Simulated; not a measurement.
# AlRu (Pm-3m): energy less the reference against strain, fitted and tested on a withheld row

System: AlRu (Pm-3m), 1 Al and 1 Ru in the cell. From the study “AlRu (Pm-3m) under biaxial strain in the (001) plane”.

Method: DFT LDA, scalar-relativistic, plane waves, PAW; PAW set soft_1. Settings shared by all rows: cutoff 420 eV. The runs are without spin polarisation, although the cell has an odd electron count. The PAW files were made for PBE; the program adapts parts of them to the functional of the run, but their partial waves stay those of PBE, an approximation that was not tested in this session. Only the zone centre was solved, so an instability at another wavevector cannot show here.

Stress is positive in compression; energies are extrapolated to zero smearing, and E0 is that at rest; the edges not held and the atoms are relaxed in each cell; all runs use 16×16×16 k points and Methfessel-Paxton smearing of 0.2 eV.

The table, with one value held back:

```
strain (%)  energy less the reference (meV/atom)
        -4                                 49.60
        -3                                 27.48
        -2                                 12.04
        -1                                     ?
         0                                  0.00
         1                                  2.86
         2                                 11.20
         3                                 24.76
         4                                 43.32
```

Choose a law, fit it, and give the withheld energy less the reference (strain = -1 %).

**Law.** Counted from rest, the energy starts with the square of the strain, and a cubic term holds the first anharmonic part. In symbols, E = c2 x² + c3 x³, x in %, with energy less the reference in meV/atom.

**Fit.** Least squares on 7 rows gives c2 = 2.9035 and c3 = -0.049302.

```
strain (%)  computed     fit  computed − fit
        -4     49.60  49.611          -0.011
        -3     27.48  27.463           0.017
        -2     12.04  12.008           0.032
         1      2.86   2.854           0.006
         2     11.20  11.220          -0.020
         3     24.76  24.800          -0.040
         4     43.32  43.301           0.019
```

The cubic term is negative, so stretching costs less than compression of the same size.

**Prediction.** At strain = -1 % the law predicts 2.953 meV/atom. The computed value is 2.96 meV/atom, within one unit of its last digit of the prediction. The row lies between fitted rows, so this is an interpolation. The miss is of the size of the rounding of the printed values.

Wall times in the study that this comes from, which may hold more runs than are used here (LDA, AlRu, 2 atoms, cutoff 420 eV), all on 4 threads of Arm Neoverse V2, shared host:

| run | k-mesh | runs | wall time |
| --- | --- | --- | --- |
| cell relaxation | 6×6×6 | 1 | 0.85 s |
| cell relaxation | 14×14×14 | 1 | 1.9 s |
| cell relaxation | 16×16×16 | 9 | 2.1 to 11 s each |
| DFPT phonons | 16×16×16 | 9 | 6.9 to 22 s each |

[Logs are printed without paths, hosts, clocks, repeated set-up lines and the standing remarks that a program may print on its own settings, such as how far it seeks lower states.]

[Hosts, paths, dates, database ids (printed as entryN), source tags and the programs' standing remarks are cut or masked in the printed files.]
